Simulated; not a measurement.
# Screening in Cu2O (Cuprite), part 2 of 2

Aim: the electronic dielectric constant of Cu2O (Cuprite) by perturbation theory, a sum over states and the RPA step of G0W0.

Linear response on LDA, plane waves, PAW. Known limits of the many-body steps: not at the basis limit; d shell near the gap, gap tends to lie low; coarse k mesh.

So far. Step 2 (Response to a homogeneous field): One over ε∞ averages 0.11, well under the quarter of exact exchange in PBE0, which by this rule of thumb may open the gap too far. Step 3 (Independent-particle spectrum): The sum gives ε∞ = 9.60 without local fields.

The database entry behind the starting cell differs from later determinations by our own check (0.1 to 0.3 % short, probably kX units), so it need not match the best structure at ambient conditions.

In doubt: one-shot GW on d or f shells is unsure (step 4), so the values of those runs are not to be relied on.

## Step 3: Independent-particle spectrum (continued)

Level of this step: independent-particle optics on LDA, plane waves, PAW.

Independent particles, no local fields, Gaussian width 0.2 eV. Loss function, xx=yy=zz against photon energy; read off at these points:

photon energy (eV), loss function, xx=yy=zz and a bar:
```
     0.50       0.00 
     1.00       0.00 
     1.50       0.02 #
     2.00       0.02 #
     2.50       0.03 #
     3.00       0.05 #
     3.50       0.08 ##
     4.00       0.08 ##
     4.50       0.13 ####
     5.00       0.22 ######
     5.50       0.22 ######
     6.00       0.31 #########
     6.50       0.36 ##########
     6.60       0.36 ##########
     7.00       0.33 #########
     7.50       0.25 #######
     8.00       0.28 ########
     8.50       0.40 ###########
     9.00       0.45 #############
     9.50       0.44 ############
    10.00       0.48 #############
    10.50       0.44 ############
    11.00       0.50 ##############
    11.50       0.56 ###############
    12.00       0.59 ################
    12.50       0.61 #################
    13.00       0.69 ###################
    13.30       0.80 ######################
    13.50       0.76 #####################
    14.00       0.73 ####################
    14.50       0.74 ####################
    15.00       0.73 ####################
    15.50       0.78 #####################
    15.70       0.81 ######################
    16.00       0.77 #####################
    16.50       0.76 #####################
    17.00       0.74 ####################
    17.50       0.67 ##################
    18.00       0.74 ####################
    18.50       0.84 #######################
    19.00       0.98 ###########################
    19.50       1.03 #############################
    19.90       1.08 ##############################
    20.00       1.08 ##############################
    20.50       0.99 ###########################
    21.00       0.99 ###########################
    21.50       1.00 ############################
    22.00       0.90 #########################
    22.50       0.79 ######################
    23.00       0.81 ######################
    23.50       0.81 ######################
    24.00       0.78 ######################
    24.50       0.77 #####################
    25.00       0.73 ####################
```

Independent particles, no local fields, Gaussian width 0.2 eV. ε₁, xx=yy=zz against photon energy:

```csv
photon energy (eV),"ε₁, xx=yy=zz"
0.0,9.49
0.5,9.75
1.0,11.0
1.5,11.9
2.0,11.7
2.5,14.1
3.0,9.33
3.5,4.51
4.0,-0.436
4.5,-2.56
5.0,-1.17
5.5,0.142
6.0,-0.343
6.5,0.403
7.0,1.02
7.5,1.17
8.0,-0.0231
8.5,-0.0920
9.0,0.146
9.5,0.514
10.0,0.252
10.5,0.626
11.0,0.254
11.5,0.175
12.0,0.305
12.5,0.227
13.0,0.198
13.5,0.406
14.0,0.427
14.5,0.459
15.0,0.504
15.5,0.414
16.0,0.523
16.5,0.535
17.0,0.606
17.5,0.651
18.0,0.479
18.5,0.359
19.0,0.338
19.5,0.353
20.0,0.397
20.5,0.477
21.0,0.479
21.5,0.484
22.0,0.553
22.5,0.629
23.0,0.620
23.5,0.615
24.0,0.635
24.5,0.641
25.0,0.667
```

## Step 4: RPA screening from the G0W0 run

Now the one-shot GW correction: screening in the RPA, then the self-energy of the levels asked for.

This step: G0W0 on LDA, plane waves, PAW.

The input, input.yaml:

```yaml
crystal:
  lattice:
    - [4.26, 0.0, 0.0]
    - [0.0, 4.26, 0.0]
    - [0.0, 0.0, 4.26]
  atoms:
    - { symbol: Cu, position: [0.25, 0.25, 0.25] }
    - { symbol: Cu, position: [0.25, 0.75, 0.75] }
    - { symbol: Cu, position: [0.75, 0.75, 0.25] }
    - { symbol: Cu, position: [0.75, 0.25, 0.75] }
    - { symbol: O, position: [0.0, 0.0, 0.0] }
    - { symbol: O, position: [0.5, 0.5, 0.5] }
kpoints:
  mp_grid: { grid: [4, 4, 4] }
hamiltonian:
  xc: lda
scf:
  occupations: { method: fixed }
gw:
  n_empty_bands: 612
  ecut_chi: 230.0
  qp_bands: [v2, c2]
  qp_kpoints: band_edges
  screening: { model: contour_deformation }
```

Command:

```sh
> dft run input.yaml --threads 3 --pin off --max-ram 92160MiB --backend cuda --events-out ev --progress --plain --runs-dir out --devices 1 --max-vram 13GiB  # rebuilt from the run's record
```

Numbers of over 12 decimals in the logs are rounded to 6 here.

The program printed:

```text
GPUs: using 1 of 1 available (devices: 1).
[...]
GPU FFT provider: cuFFT
GPU libraries: cuBLAS 13.8.2, cuFFT 12.4.0, cuSOLVER 12.3.4
Crystal: 6 atoms, lattice volume = 77.309 Å³
Basis set: ecut = 420 eV, 1503 PW (Γ)
Bands: 53, of which v1, the nominal top of the filled ones, is band 44 counted from 1 (43 counted from 0)
Symmetry: 48 space group operations
[...]
k-points: 10 of 64
[...]
1    46     12.6618   -10.1361    -3.3423   -13.7890  0.7556    12.9753    12.9723  root
[...]
9    43      9.9741   -41.5416     7.0747   -34.3285  0.6440     9.8347     9.8356  root
     9    44      9.9741   -41.5416     7.0747   -34.3285  0.6440     9.8347     9.8356  root
     9    45     12.9559    -9.2536    -3.9465   -13.5911  0.7465    13.3524    13.3470  root
     9    46     12.9559    -9.2536    -3.9465   -13.5911  0.7465    13.3524    13.3470  root
[key lines of the parts left out:]
SCF converged after 8 iterations
Free energy (F): -27330.460432 eV
Fermi energy:    10.541235 eV
```

Wall time 40 s (1 × NVIDIA H100 80GB HBM3 (shared by 6 runs) with 3 threads of AMD EPYC 7R13 (Zen 3), shared host); peak memory 2 GiB; 63 s of CPU time.

This step gave:

```
bands summed                                 : 656
RPA ε∞ on this mesh (eigenvalues)            : 11.33, 11.33, 11.33
plane waves in the screening matrix          : 619
G0W0 gap on the mesh                         : 1.383 eV
k of the valence top                         : 0, 0, 0
k of the conduction bottom                   : 0, 0, 0
starting gap on the mesh                     : 0.5375 eV
least direct G0W0 gap on the computed points : 1.383 eV
```

The gap on the mesh goes from 0.54 eV to 1.38 eV, a correction of +0.85 eV. Between the two edge states, bare exchange in place of the xc potential would open the gap by 8.70 eV, and correlation takes back 7.86 eV.

Mean over the mesh in bins of 0.25 1/Å. Static inverse dielectric function, diagonal against length of q+G:

| length of q+G (Å⁻¹) | static inverse dielectric function, diagonal |
| --- | --- |
| 0.37 | 0.148 |
| 0.52 | 0.174 |
| 0.77 | 0.229 |
| 1.02 | 0.295 |
| 1.24 | 0.354 |
| 1.50 | 0.427 |
| 1.74 | 0.492 |
| 1.98 | 0.556 |
| 2.26 | 0.626 |
| 2.51 | 0.682 |
| 2.73 | 0.728 |
| 2.98 | 0.771 |
| 3.25 | 0.808 |
| 3.48 | 0.836 |
| 3.76 | 0.862 |
| 4.02 | 0.883 |
| 4.25 | 0.898 |
| 4.50 | 0.912 |
| 4.76 | 0.924 |
| 5.00 | 0.933 |
| 5.25 | 0.941 |
| 5.50 | 0.948 |
| 5.74 | 0.954 |
| 6.00 | 0.960 |
| 6.25 | 0.965 |
| 6.50 | 0.969 |
| 6.75 | 0.973 |
| 7.01 | 0.976 |
| 7.25 | 0.979 |
| 7.50 | 0.981 |
| 7.70 | 0.983 |

## Step 5: The values together

Times are wall times on 1 × NVIDIA H100 80GB HBM3 (shared by 6 runs) with 3 threads of AMD EPYC 7R13 (Zen 3), shared host, good to a factor of about two.

```
                                          method                             mesh  ε∞, low  middle   high   mean  time
perturbation theory (local fields and xc kernel)  6×6×6 (response on 1000 points)     9.12    9.12   9.12   9.12  32 s
               sum over states (no local fields)                            6×6×6     9.60    9.60   9.60   9.60  26 s
           RPA with local fields, on the GW mesh                            4×4×4    11.33   11.33  11.33  11.33  40 s
```

## Step 6: Summary of results

| Property | Result |
| --- | --- |
| perturbation theory (local fields and xc kernel) | 9.12, 9.12, 9.12 |
| sum over states (no local fields) | 9.60, 9.60, 9.60 |
| RPA with local fields, on the GW mesh | 11.33, 11.33, 11.33 |

**Reading.** Mean Born effective charge: Cu1 0.82, O5 -1.63 e. Distinct peaks of the ε₂, xx=yy=zz stand at 3.0 and 3.9 eV; the one at 3 eV is strongest. Distinct peaks of the loss function, xx=yy=zz stand at 15.7 and 19.9 eV; the one at 19.9 eV is strongest. The sum without local fields gives 9.60 in the mean against 9.12 by perturbation theory; local fields lower ε∞ and the xc kernel gives part of it back, though the sum also carries the error of its own mesh. The RPA values on the 4×4×4 mesh average 1.24 times those of perturbation theory (means 11.33 and 9.12). Without the xc kernel RPA should lie a little lower; it lies higher here. Perturbation theory sums its response on a denser mesh of its own, so the coarser sum of the GW run is the likely cause. LDA usually puts the gap too low, which tends to raise ε∞. Ions are clamped, so the lattice part of the static constant is not in these numbers.

[Paths, hosts, dates, memory and timing lines, banners, echoed tables and standing remarks are left out of the program output.]

[Logs are printed without paths, hosts, clocks, repeated set-up lines and the standing remarks that a program may print on its own settings, such as how far it seeks lower states.]

[Runs of the session that timed out or met a known fault of the program may be left out.]

[Cells called generated may have been cut or substituted from an entry of the Crystallography Open Database or the Materials Project.]

[Hosts, paths, dates, database ids (printed as entryN), source tags and the programs' standing remarks are cut or masked in the printed files.]
